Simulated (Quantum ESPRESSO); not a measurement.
**Monolayer T-PtSe2: surface electronic structure**

Wanted: the bands by layer, the work function or ionisation potential, and valence spectra of monolayer T-PtSe2.

From the literature, measured:
- Band energy, conduction band minimum above the Fermi level, 1 ML: 0.24 eV (scanning tunnelling spectroscopy; MBE-grown monolayer islands on bilayer graphene; relative to Fermi level, set by substrate work function and charge transfer from graphene; average over islands). “Atomic-layer controlled THz Spintronic emission from Epitaxially grown Two dimensional PtSe2/ferromagnet heterostructures”, 2023, arxiv:2305.06895.
- Core-level shift, Se 3d shift between 1H and 1T PtSe2 (magnitude; sign not stated in text): 0.4 eV (in-situ synchrotron XPS; 1T monolayer on Pt(111) annealed at 400 C to the 1H/1T pattern; Mixed 1H/1T film with Se loss on Pt(111); new peaks assigned to 1H by analogy with MoTe2; sign of shift not stated.). “Intrinsically patterned two-dimensional materials for selective adsorption of molecules and nanoclusters”, 2020, arxiv:2004.02433.
- Band energy, valence band maximum of the first layer, energy below the Fermi level: 1.47 eV (scanning tunnelling spectroscopy; MBE-grown first layer on HOPG; 77 K; Relative to the Fermi level, which depends on substrate and doping; not an intrinsic band energy). “Precise Layer-Dependent Electronic Structure of MBE-Grown PtSe2”, 2021, arxiv:2105.03334.

Method: DFT, PBE, plane waves, ultrasoft GBRV pseudopotentials, scalar-relativistic, in the first sound run; inputs show where later runs differ, in Quantum ESPRESSO 7.5.

The database entry behind the starting cell has ideal inner coordinates that were not refined, so it need not match the best structure at ambient conditions.

**1. Starting point**

The structure is trigonal, space group P-3m1 (No. 164). Conventional cell: a = 3.724 Å, b = 3.724 Å, c = 5.062 Å, α = 90.00°, β = 90.00°, γ = 120.00°. Nearest to Pt lie 6 Se at 2.49 Å. Se has 3 Pt at 2.49 Å nearest. Farther neighbours and most contacts between anions are not listed.

**2. The crystal that the slab is cut from: self-consistent run**

The crystal itself, as given and without relaxation, is the reference for what the surface changes.

File scf.in:

```
&control
  calculation = 'scf'
  prefix = 'pes'
  outdir = './tmp'
  pseudo_dir = './pp'
  tprnfor = .true.
  tstress = .true.
/
&system
  ibrav = 0
  nat = 3
  ntyp = 2
  ecutwfc = 40.0
  ecutrho = 200.0
  occupations = 'smearing'
  nbnd = 26
  smearing = 'fd'
  degauss = 0.00147
/
&electrons
  conv_thr = 3e-09
  mixing_beta = 0.5
  electron_maxstep = 120
/
ATOMIC_SPECIES
Pt 195.0840 pt_pbe_v1.4.uspp.F.UPF
Se 78.9710 se_pbe_v1.uspp.F.UPF
CELL_PARAMETERS angstrom
 3.724000000 0.000000000 0.000000000
 -1.862000000 3.225078604 0.000000000
 0.000000000 0.000000000 5.062000000
ATOMIC_POSITIONS crystal
Pt 0.000000000 0.000000000 0.000000000
Se 0.666666667 0.333333333 0.750000000
Se 0.333333333 0.666666667 0.250000000
K_POINTS automatic
12 12 6 0 0 0
```

Run with:

```bash
$ OMP_NUM_THREADS=1 mpirun -n 8 pw.x -nk 8 -in scf.in > scf.out
```

Log:

```text
Program PWSCF v.7.5 starts

     This program is part of the open-source Quantum ESPRESSO suite
     for quantum simulation of materials; please cite
         "P. Giannozzi et al., J. Phys.:Condens. Matter 21 395502 (2009);
         "P. Giannozzi et al., J. Phys.:Condens. Matter 29 465901 (2017);
         "P. Giannozzi et al., J. Chem. Phys. 152 154105 (2020);
          URL
     in publications or presentations arising from this work. More details at

     Parallel version (MPI & OpenMP), running on       8 processor cores
     Number of MPI processes:                 8
     Threads/MPI process:                     1

     MPI processes distributed on     1 nodes
     524162 MiB available memory on the printing compute node when the environment starts

     Current dimensions of program PWSCF are:
     Max number of different atomic species (ntypx) = 10
     Max number of k-points (npk) =  40000
     Max angular momentum in pseudopotentials (lmaxx) =  4
     Message from routine setup:
     using ibrav=0 with symmetry is DISCOURAGED, use correct ibrav instead

     K-points division:     npool     =       8
     Subspace diagonalization in iterative solution of the eigenvalue problem:
     a serial algorithm will be used

     G-vector sticks info
     --------------------
     sticks:   dense  smooth     PW     G-vecs:    dense   smooth      PW
     Sum         673     547    163                19543    14013    2391

     Using Slab Decomposition

     bravais-lattice index     =            0
     lattice parameter (alat)  =       7.0373  a.u.
     unit-cell volume          =     410.2690 (a.u.)^3
     number of atoms/cell      =            3
     number of atomic types    =            2
     number of electrons       =        28.00
     number of Kohn-Sham states=           26
     kinetic-energy cutoff     =      40.0000  Ry
     charge density cutoff     =     200.0000  Ry
     scf convergence threshold =      3.0E-09
     mixing beta               =       0.5000
     number of iterations used =            8  plain     mixing
     Exchange-correlation= SLA  PW   PBE  PBE
                           (   1   4   3   4   0   0   0)

     celldm(1)=   7.037340  celldm(2)=   0.000000  celldm(3)=   0.000000
     celldm(4)=   0.000000  celldm(5)=   0.000000  celldm(6)=   0.000000

     crystal axes: (cart. coord. in units of alat)
               a(1) = (   1.000000   0.000000   0.000000 )
               a(2) = (  -0.500000   0.866025   0.000000 )
               a(3) = (   0.000000   0.000000   1.359291 )

     reciprocal axes: (cart. coord. in units 2 pi/alat)
               b(1) = (  1.000000  0.577350 -0.000000 )
               b(2) = (  0.000000  1.154701  0.000000 )
               b(3) = (  0.000000 -0.000000  0.735678 )

     PseudoPot. # 1 for Pt read from file:
     ./pp/pt_pbe_v1.4.uspp.F.UPF
     Pseudo is Ultrasoft + core correction, Zval = 16.0
     Generated by new atomic code, or converted to UPF format
     Using radial grid of  985 points,  6 beta functions with:
                l(1) =   0
                l(2) =   0
                l(3) =   1
                l(4) =   1
                l(5) =   2
                l(6) =   2
     Q(r) pseudized with  8 coefficients,  rinner =    1.300   1.300   1.300
                                                       1.300   1.300

     PseudoPot. # 2 for Se read from file:
     ./pp/se_pbe_v1.uspp.F.UPF
     Pseudo is Ultrasoft + core correction, Zval =  6.0
     Generated by new atomic code, or converted to UPF format
     Using radial grid of  877 points,  6 beta functions with:
                l(1) =   0
                l(2) =   0
                l(3) =   1
                l(4) =   1
                l(5) =   2
                l(6) =   2
     Q(r) pseudized with  8 coefficients,  rinner =    1.300   1.300   1.300
                                                       1.300   1.300

     atomic species   valence    mass     pseudopotential
     Pt               16.00   195.08400     Pt( 1.00)
     Se                6.00    78.97100     Se( 1.00)

     12 Sym. Ops., with inversion, found

   Cartesian axes

     site n.     atom                  positions (alat units)
         1        Pt     tau(   1) = (   0.0000000   0.0000000   0.0000000  )
         2        Se     tau(   2) = (   0.5000000   0.2886751   1.0194683  )
         3        Se     tau(   3) = (  -0.0000000   0.5773503   0.3398228  )

     number of k points=   100  Fermi-Dirac smearing, width (Ry)=  0.0015

     Number of k-points >= 100: set verbosity='high' to print them.

     Dense  grid:    19543 G-vectors     FFT dimensions: (  32,  32,  45)

     Smooth grid:    14013 G-vectors     FFT dimensions: (  30,  30,  40)

     Estimated max dynamical RAM per process >      32.92 MB

     Estimated total dynamical RAM >     229.94 MB

     Initial potential from superposition of free atoms

     starting charge      27.4998, renormalised to      28.0000

     negative rho (up, down):  1.822E-01 0.000E+00
     Starting wfcs are   20 randomized atomic wfcs +    6 random wfcs

     total cpu time spent up to now is        0.6 secs

     per-process dynamical memory:    29.5 Mb

     Self-consistent Calculation

     iteration #  1     ecut=    40.00 Ry     beta= 0.50
     Davidson diagonalization with overlap
     ethr =  1.00E-02,  avg # of iterations =  5.8

     negative rho (up, down):  1.694E-01 0.000E+00

     total cpu time spent up to now is        1.6 secs

     total energy              =    -296.98166553 Ry
     estimated scf accuracy    <       2.07016649 Ry

     iteration #  2     ecut=    40.00 Ry     beta= 0.50
     Davidson diagonalization with overlap
     ethr =  7.39E-03,  avg # of iterations =  2.0

     negative rho (up, down):  1.737E-01 0.000E+00

     total cpu time spent up to now is        2.3 secs

     total energy              =    -297.60840530 Ry
     estimated scf accuracy    <       2.80382076 Ry

     iteration #  3     ecut=    40.00 Ry     beta= 0.50
     Davidson diagonalization with overlap
     ethr =  7.39E-03,  avg # of iterations =  1.0

     negative rho (up, down):  1.728E-01 0.000E+00

     total cpu time spent up to now is        2.9 secs

     total energy              =    -297.97328613 Ry
     estimated scf accuracy    <       0.02731072 Ry

     iteration #  4     ecut=    40.00 Ry     beta= 0.50
     Davidson diagonalization with overlap
     ethr =  9.75E-05,  avg # of iterations =  2.5

     negative rho (up, down):  1.722E-01 0.000E+00

     total cpu time spent up to now is        3.7 secs

     total energy              =    -297.97857298 Ry
     estimated scf accuracy    <       0.00246573 Ry

     iteration #  5     ecut=    40.00 Ry     beta= 0.50
     Davidson diagonalization with overlap
     ethr =  8.81E-06,  avg # of iterations =  4.1

     negative rho (up, down):  1.723E-01 0.000E+00

     total cpu time spent up to now is        4.5 secs

     total energy              =    -297.97867361 Ry
     estimated scf accuracy    <       0.00014667 Ry

     iteration #  6     ecut=    40.00 Ry     beta= 0.50
     Davidson diagonalization with overlap
     ethr =  5.24E-07,  avg # of iterations =  4.7

     negative rho (up, down):  1.723E-01 0.000E+00

     total cpu time spent up to now is        5.4 secs

     total energy              =    -297.97875554 Ry
     estimated scf accuracy    <       0.00003221 Ry

     iteration #  7     ecut=    40.00 Ry     beta= 0.50
     Davidson diagonalization with overlap
     ethr =  1.15E-07,  avg # of iterations =  1.9

     negative rho (up, down):  1.724E-01 0.000E+00

     total cpu time spent up to now is        6.1 secs

     total energy              =    -297.97876295 Ry
     estimated scf accuracy    <       0.00000298 Ry

     iteration #  8     ecut=    40.00 Ry     beta= 0.50
     Davidson diagonalization with overlap
     ethr =  1.06E-08,  avg # of iterations =  3.6

     negative rho (up, down):  1.724E-01 0.000E+00

     total cpu time spent up to now is        6.9 secs

     total energy              =    -297.97876422 Ry
     estimated scf accuracy    <       0.00000022 Ry

     iteration #  9     ecut=    40.00 Ry     beta= 0.50
     Davidson diagonalization with overlap
     ethr =  8.00E-10,  avg # of iterations =  3.9

     negative rho (up, down):  1.724E-01 0.000E+00

     total cpu time spent up to now is        7.8 secs

     total energy              =    -297.97876433 Ry
     estimated scf accuracy    <       0.00000002 Ry

     iteration # 10     ecut=    40.00 Ry     beta= 0.50
     Davidson diagonalization with overlap
     ethr =  8.29E-11,  avg # of iterations =  2.8

     negative rho (up, down):  1.724E-01 0.000E+00

     total cpu time spent up to now is        8.5 secs

     End of self-consistent calculation

     Number of k-points >= 100: set verbosity='high' to print the bands.

     the Fermi energy is    11.2990 ev

!    total energy              =    -297.97876433 Ry
     estimated scf accuracy    <          7.0E-10 Ry
     smearing contrib. (-TS)   =      -0.00008553 Ry
     internal energy E=F+TS    =    -297.97867880 Ry

     The total energy is F=E-TS. E is the sum of the following terms:
     one-electron contribution =     -90.31250494 Ry
     hartree contribution      =      60.57029743 Ry
     xc contribution           =    -116.37255626 Ry
     ewald contribution        =    -151.86391503 Ry

     convergence has been achieved in  10 iterations

     negative rho (up, down):  1.724E-01 0.000E+00

     Forces acting on atoms (cartesian axes, Ry/au):

     atom    1 type  1   force =     0.00000000    0.00000000    0.00000000
     atom    2 type  2   force =     0.00000000    0.00000000   -0.02165890
     atom    3 type  2   force =     0.00000000    0.00000000    0.02165890

     Total force =     0.030630     Total SCF correction =     0.000031

     Computing stress (Cartesian axis) and pressure

     negative rho (up, down):  1.724E-01 0.000E+00
          total   stress  (Ry/bohr**3)                   (kbar)     P=       68.76
   0.00051157   0.00000000   0.00000000           75.25        0.00        0.00
   0.00000000   0.00051157   0.00000000            0.00       75.25        0.00
  -0.00000000  -0.00000000   0.00037916           -0.00       -0.00       55.78

     XML data file, charge density, pseudopotentials, collected wavefunctions

     Called by init_run:

     Called by electrons:

     Called by c_bands:

     Called by *egterg:

     Called by h_psi:
                                        0.00s GPU  (     591 calls)

     General routines

     Parallel routines

=------------------------------------------------------------------------------=
   JOB DONE.
=------------------------------------------------------------------------------=
```

The job ended after 9.5 s (8 MPI ranks of Arm Neoverse V2, shared host; 75 s of CPU time).

This step gave:

| Item | Value |
| --- | --- |
| free energy | -4054.2076 eV |
| Fermi energy | 11.30 eV |
| pressure | 6.876 GPa |

The run ends at a pressure of 6.88 GPa, with forces up to 0.56 eV/Å.

(Continued in part 2 of 12.)

[Logs are printed without paths, hosts, clocks, repeated set-up lines and the standing remarks that a program may print on its own settings, such as how far it seeks lower states.]

[Hosts, paths, dates, database ids (printed as entryN), source tags and the programs' standing remarks are cut or masked in the printed files.]

[Maps of the electrostatic potential energy from the unnamed code leave out the sawtooth potential of an applied field or a dipole correction, so their vacuum need not be flat; work functions include it.]
